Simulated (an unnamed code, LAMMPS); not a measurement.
## Glassy 32SiO2-46B2O3-11MgO-11CaO (mol %) (137 atoms): a reference run and its variants

Density of this cell: 2.52 g/cm³. The cell holds 137 atoms: 12 Si, 34 B, 4 Mg, 4 Ca and 83 O. Cell: a = 11.464 Å, b = 11.464 Å, c = 11.464 Å, α = 90.0°, β = 90.0°, γ = 90.0°. 137 atoms (12 Si, 34 B, 4 Mg, 4 Ca, 83 O) placed at random at 2.18 g/cm³, melted at 3000 K for 20 ps at fixed volume with the Buckingham and Coulomb pair potential of Guillot and Sator (Geochim. Cosmochim. Acta 71, 1249 (2007)) with the boron terms of Wang et al. (J. Non-Cryst. Solids 498, 294 (2018)). Quenched from 3000 K to 300 K at 1000 K/ps and fixed volume, held 10 ps at zero pressure.

Geometry: as built.

Reference run: Kohn-Sham DFT, PBE, PAW (set soft_2), plane waves (unnamed code), cutoff 420 eV, Γ point, fermi-dirac smearing of 0.05 eV.

| Quantity | Value |
| --- | --- |
| r.m.s. force component | 1.122 eV/Å |
| pressure | -2.471 GPa |
| gap (highest filled to lowest empty level) | 3.136 eV |
| SCF cycles | 10 |
| time | 32 s on 4 threads of Arm Neoverse V2, shared host |

**Question.** The same geometry is run again with each of these changes. How far do the results move, and how long does each run take?
- functional PBEsol
- k-mesh 2×2×2
- support functions low
- cutoff 250 eV
- cutoff 600 eV
- dispersion D3(BJ)+ATM

Differences are against the plane-wave reference (Kohn-Sham DFT, PBE, PAW (set soft_2), plane waves), whose r.m.s. force component is 1.12 eV/Å. Energies are set beside the reference only for runs with its functional, potentials and electron count. The program adds a Pulay correction for the finite basis to its stress, so pressure follows the cutoff otherwise than in a code without one. Times are for 4 threads of Arm Neoverse V2, shared host. The reference's time includes ELF and grids, which some other runs skip.

| run | Δ force, r.m.s. (meV/Å) | share of r.m.s. force (%) | Δ energy (meV/atom) | Δ pressure (GPa) | Δ gap (eV) | cycles | time | host memory (GiB) |
| --- | --- | --- | --- | --- | --- | --- | --- | --- |
| reference | - | - | - | - | - | 10 | 32 s | 2.3 |
| functional PBEsol | 52.7 | 4.70 | - | -3.17 | -0.0099 | 10 | 31 s | 2.3 |
| k-mesh 2×2×2 | 2.08 | 0.185 | -0.281 | 0.0062 | -0.0046 | 10 | 5.1 min | 5.9 |
| support functions low | 1.16 | 0.103 | -5.13 | 0.02 | -8.0e-4 | 13 | 3 min | 4.6 |
| cutoff 250 eV | 228 | 20.3 | 1205 | 4.28 | -0.0733 | 11 | 18 s | 1.2 |
| cutoff 600 eV | 0.997 | 0.0889 | -3.98 | 0.0199 | 4.0e-4 | 10 | 47 s | 3.6 |
| dispersion D3(BJ)+ATM | 9.78 | 0.872 | - | -1.68 | 0 | 10 | 34 s | 2.3 |

Among the changes of functional, dispersion, potentials or spin set against this reference, functional PBEsol moves the forces most, by 53 meV/Å r.m.s. (4.7 %). Among numerical settings the force difference runs from 1.00 meV/Å (cutoff 600 eV) to 228 meV/Å (cutoff 250 eV). At 137 atoms the run with support functions low takes roughly 5.8 times the time of plane waves (whose run also made extra analyses, so the like-for-like ratio is larger), in 13 SCF cycles against 10. Differences between support functions and plane waves include what basis error the plane-wave run still has. 

[Hosts, paths, dates, database ids (printed as entryN), source tags and the programs' standing remarks are cut or masked in the printed files.]
